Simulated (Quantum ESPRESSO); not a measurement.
# MnTlCl3 with and without spin polarisation

Aim: the moments that MnTlCl3 holds when they start parallel.

Calculated with Quantum ESPRESSO 7.5; PBE with U = 2.4 eV on Mn d (ortho-atomic projectors); plane waves with GBRV 1.5 PBE potentials, no spin-orbit coupling.

Most raw output is cut from this account.

## 1. Starting point

It takes space group Pm-3m (No. 221, cubic). The conventional cell has a = 5.069 Å, b = 5.069 Å, c = 5.069 Å, α = 90.00°, β = 90.00°, γ = 90.00°. Nearest to Mn lie 6 Cl at 2.53 Å. Nearest to Tl lie 12 Cl at 3.58 Å. Nearest to Cl lie 2 Mn at 2.53 Å. Farther neighbours and most contacts between anions are not listed.

The cell comes from Materials Project 2023-11-01, a database of computed structures, and need not be the stable phase.

## 2. Run 1, typed as ferro +

The signs are those of the starting moments on the seeded atoms, the atoms that are given a moment.

Input file pw.in:

```
&CONTROL
  calculation = 'scf'
  prefix = 'pwscf'
  outdir = './tmp'
  pseudo_dir = './pseudo'
  disk_io = 'nowf'
  tprnfor = .true.
  tstress = .true.
/
&SYSTEM
  ibrav = 0
  celldm(1) = 8
  nat = 5
  ntyp = 3
  ecutwfc = 40
  ecutrho = 280
  nbnd = 36
  occupations = 'smearing'
  smearing = 'fd'
  degauss = 0.00734986
  nspin = 2
  starting_magnetization(1) = 0.3
  starting_magnetization(2) = 0
  starting_magnetization(3) = 0
/
&ELECTRONS
  conv_thr = 1d-08
  electron_maxstep = 150
  mixing_beta = 0.3
/
ATOMIC_SPECIES
Mn     54.9380 mn_pbe_v1.5.uspp.F.UPF
Tl    204.3800 tl_pbe_v1.2.uspp.F.UPF
Cl     35.4500 cl_pbe_v1.4.uspp.F.UPF
CELL_PARAMETERS alat
   1.1974422026200    0.0000000000000    0.0000000000000
   0.0000000000000    1.1974422026200    0.0000000000000
   0.0000000000000    0.0000000000000    1.1974422026200
ATOMIC_POSITIONS crystal
Mn      0.5000000000    0.5000000000    0.5000000000
Tl      0.0000000000    0.0000000000    0.0000000000
Cl      0.0000000000    0.5000000000    0.5000000000
Cl      0.5000000000    0.5000000000    0.0000000000
Cl      0.5000000000    0.0000000000    0.5000000000
K_POINTS automatic
4 4 4 0 0 0
HUBBARD {ortho-atomic}
U Mn-3d 2.4000
```

The run is started by

```bash
OMP_NUM_THREADS=1 mpirun -n 2 pw.x -nk 2 -in pw.in > pw.out
```

Run time: 42 s. Hardware: 2 MPI ranks of Arm Neoverse V2, shared host; peak memory 0.45 GiB; 84 s of CPU time.

Spin moment in the atom's sphere by atom:

```csv
atom,spin moment in the atom's sphere (μB)
Mn1,4.47
Tl2,0.00
Cl3,0.05
Cl4,0.05
Cl5,0.05
```

Read from the output:

```yaml
smearing_term_ts: 1.94e-6 eV
pressure: 0.2338 GPa
magnetization: 5 μB
absolute_magnetization: 5.001 μB
final_state: ferromagnetic
```

Spin density in the ac plane at fractional y = 0.500, with atoms of Mn and Cl within 0.2 Å of it.

Ten even steps from '_' (0.0 e/Å³) to '@' (6.2 e/Å³), each cell a mean:
```
____________________________
____________________________
____________________________
____________________________
____________....____________
__________..++##--__________
__________..##@@==__________
____________::--..__________
____________________________
____________________________
____________________________
____________________________
____________________________
```
Columns run along a (5.1 Å), rows up along c (5.1 Å). Atoms in or near the plane, at fractional coordinates: Mn at (0.50, 0.50), Cl at (0.00, 0.50), Cl at (0.50, 0.00).

Valence density in the ac plane at fractional y = 0.500, with atoms of Mn and Cl within 0.2 Å of it. It is the smooth field of the valence electrons, not physical close to the nuclei.

Ten steps, logarithmic in the rise over the least value, from '_' (0 e/Å³) to '@' (16 e/Å³), each cell a mean:
```
______..::======++==::______
________::--======::..______
________..::::--::..________
::::..____..::::....__....::
====::....--++**==::..::--==
==++==::::++@@@@##--::--====
..++==::::**@@@@%%==::--====
++==--::..==##%%**::..::==++
----::....::----::......::--
....______..::::....____....
________..::------::..______
______..::==++++==--..______
______..--====..++==::______
```
Columns run along a (5.1 Å), rows up along c (5.1 Å). Atoms in or near the plane, at fractional coordinates: Mn at (0.50, 0.50), Cl at (0.00, 0.50), Cl at (0.50, 0.00).

## 3. Run 2, typed as no spin polarisation

pw.in: that of step 2 with these lines changed.

```diff
@@ -16,3 +16,3 @@
   ecutrho = 280
-  nbnd = 36
+  nbnd = 34
   occupations = 'smearing'
@@ -20,6 +20,2 @@
   degauss = 0.00734986
-  nspin = 2
-  starting_magnetization(1) = 0.3
-  starting_magnetization(2) = 0
-  starting_magnetization(3) = 0
 /
```

The job ended after 24 s (2 MPI ranks; peak memory 0.35 GiB).

Read from the output:

```yaml
smearing_term_ts: 0.2102 eV
pressure: -4.779 GPa
final_state: non-magnetic (no spin polarisation)
```

## 4. What a mistake does

As a test, an input with a fault in it is run.

pw.in: that of step 3 with these lines changed.

```diff
@@ -11,3 +11,2 @@
   ibrav = 0
-  celldm(1) = 8
   nat = 5
@@ -16,3 +15,3 @@
   ecutrho = 280
-  nbnd = 34
+  nbnd = 36
   occupations = 'smearing'
@@ -20,2 +19,7 @@
   degauss = 0.00734986
+  nspin = 2
+  tot_magnetization = 400
+  starting_magnetization(1) = 0.3
+  starting_magnetization(2) = 0
+  starting_magnetization(3) = 0
 /
@@ -23,3 +27,3 @@
   conv_thr = 1d-08
-  electron_maxstep = 150
+  electron_maxstep = 50
   mixing_beta = 0.3
@@ -30,6 +34,6 @@
 Cl     35.4500 cl_pbe_v1.4.uspp.F.UPF
-CELL_PARAMETERS alat
-   1.1974422026200    0.0000000000000    0.0000000000000
-   0.0000000000000    1.1974422026200    0.0000000000000
-   0.0000000000000    0.0000000000000    1.1974422026200
+CELL_PARAMETERS angstrom
+   5.0692730000    0.0000000000    0.0000000000
+   0.0000000000    5.0692730000    0.0000000000
+   0.0000000000    0.0000000000    5.0692730000
 ATOMIC_POSITIONS crystal
```

Run time: 0.93 s. Hardware: 2 MPI ranks; peak memory 0.06 GiB.

The input was rejected at the start.

The program's message: “setup (1): too few spin up bands”

The fault put into the input: tot_magnetization larger than the electron count.

## 5. Ranking

An order is kept where moments of 0.15 μB or more survive with the typed signs; meshes match where a doubled cell samples the same k points as the first cell.

Orders:

```csv
start,final state,typed order kept,energy over the lowest (meV a seeded atom),largest site moment (μB),net moment (μB a cell of the first run),mesh matched,CPU time (s)
ferro +,ferromagnetic,yes,0,4.467,5,yes,83.77
no spin polarisation,non-magnetic,-,4255,0,0,yes,47.1
```

## 6. The lowest state again, with its states saved

pw.in: that of step 4 with these lines changed.

```diff
@@ -5,3 +5,3 @@
   pseudo_dir = './pseudo'
-  disk_io = 'nowf'
+  disk_io = 'low'
   tprnfor = .true.
@@ -11,2 +11,3 @@
   ibrav = 0
+  celldm(1) = 8
   nat = 5
@@ -15,3 +16,3 @@
   ecutrho = 280
-  nbnd = 36
+  nbnd = 40
   occupations = 'smearing'
@@ -20,3 +21,2 @@
   nspin = 2
-  tot_magnetization = 400
   starting_magnetization(1) = 0.3
@@ -27,3 +27,3 @@
   conv_thr = 1d-08
-  electron_maxstep = 50
+  electron_maxstep = 150
   mixing_beta = 0.3
@@ -34,6 +34,6 @@
 Cl     35.4500 cl_pbe_v1.4.uspp.F.UPF
-CELL_PARAMETERS angstrom
-   5.0692730000    0.0000000000    0.0000000000
-   0.0000000000    5.0692730000    0.0000000000
-   0.0000000000    0.0000000000    5.0692730000
+CELL_PARAMETERS alat
+   1.1974422026200    0.0000000000000    0.0000000000000
+   0.0000000000000    1.1974422026200    0.0000000000000
+   0.0000000000000    0.0000000000000    1.1974422026200
 ATOMIC_POSITIONS crystal
```

It took 43 s on 2 MPI ranks; peak memory 0.45 GiB.

This step gave:

```yaml
smearing_term_ts: 1.94e-6 eV
pressure: 0.2416 GPa
magnetization: 5 μB
absolute_magnetization: 5.001 μB
final_state: ferromagnetic
largest_moment: 4.467 μB
```

## 7. Another way to count moments

projwfc.x projects the saved states on orthogonalised atomic orbitals of the pseudopotential files.

The job ended after 1.8 s (2 MPI ranks; peak memory 0.15 GiB; 3.5 s of CPU time).

```csv
atom,moment in the sphere (μB),Löwdin moment (μB),Löwdin charge (e)
Mn1,4.467,4.826,14.947
Tl2,0.002,0.003,12.512
Cl3,0.051,0.052,7.157
Cl4,0.051,0.052,7.157
Cl5,0.051,0.052,7.157
```

## 8. Occupations of the corrected shells in the lowest state

Occupations of the Hubbard shells:

```csv
block,type,shell,spin,electrons,occupation numbers
1,Mn,3d,up,4.977,0.992 0.992 0.998 0.998 0.998
1,Mn,3d,down,0.27,0.028 0.028 0.028 0.092 0.092
```

## 9. Summary of results

```yaml
state_found: ferromagnetic (from ferro +)
largest_site_moment: 4.47 μB
state_without_moments_under_the_same_u: 4255 meV a seeded atom higher
```

What this shows: Under a U the spinless run pays the Hubbard penalty of a partly filled shell, so its energy overstates what forming the moments gains. The largest moment reads 4.47 μB in the sphere and 4.83 μB by Löwdin projection; a site moment hangs on how space is shared out. No opposed start was run, so this says nothing of the order that the crystal takes. Energies are free energies at an electronic temperature of 1160 K, which lowers moments and differences where the moments are itinerant.

[Logs and program files are shortened in this print: banners, set-up blocks, solver, clock and traceback lines can be left out without a mark of their own.]

[Logs are printed without paths, hosts, clocks, repeated set-up lines and the standing remarks that a program may print on its own settings, such as how far it seeks lower states.]

[Hosts, paths, dates, database ids (printed as entryN), source tags and the programs' standing remarks are cut or masked in the printed files.]

[Where a cell is said to come from a database of computed structures, the database is the Materials Project.]
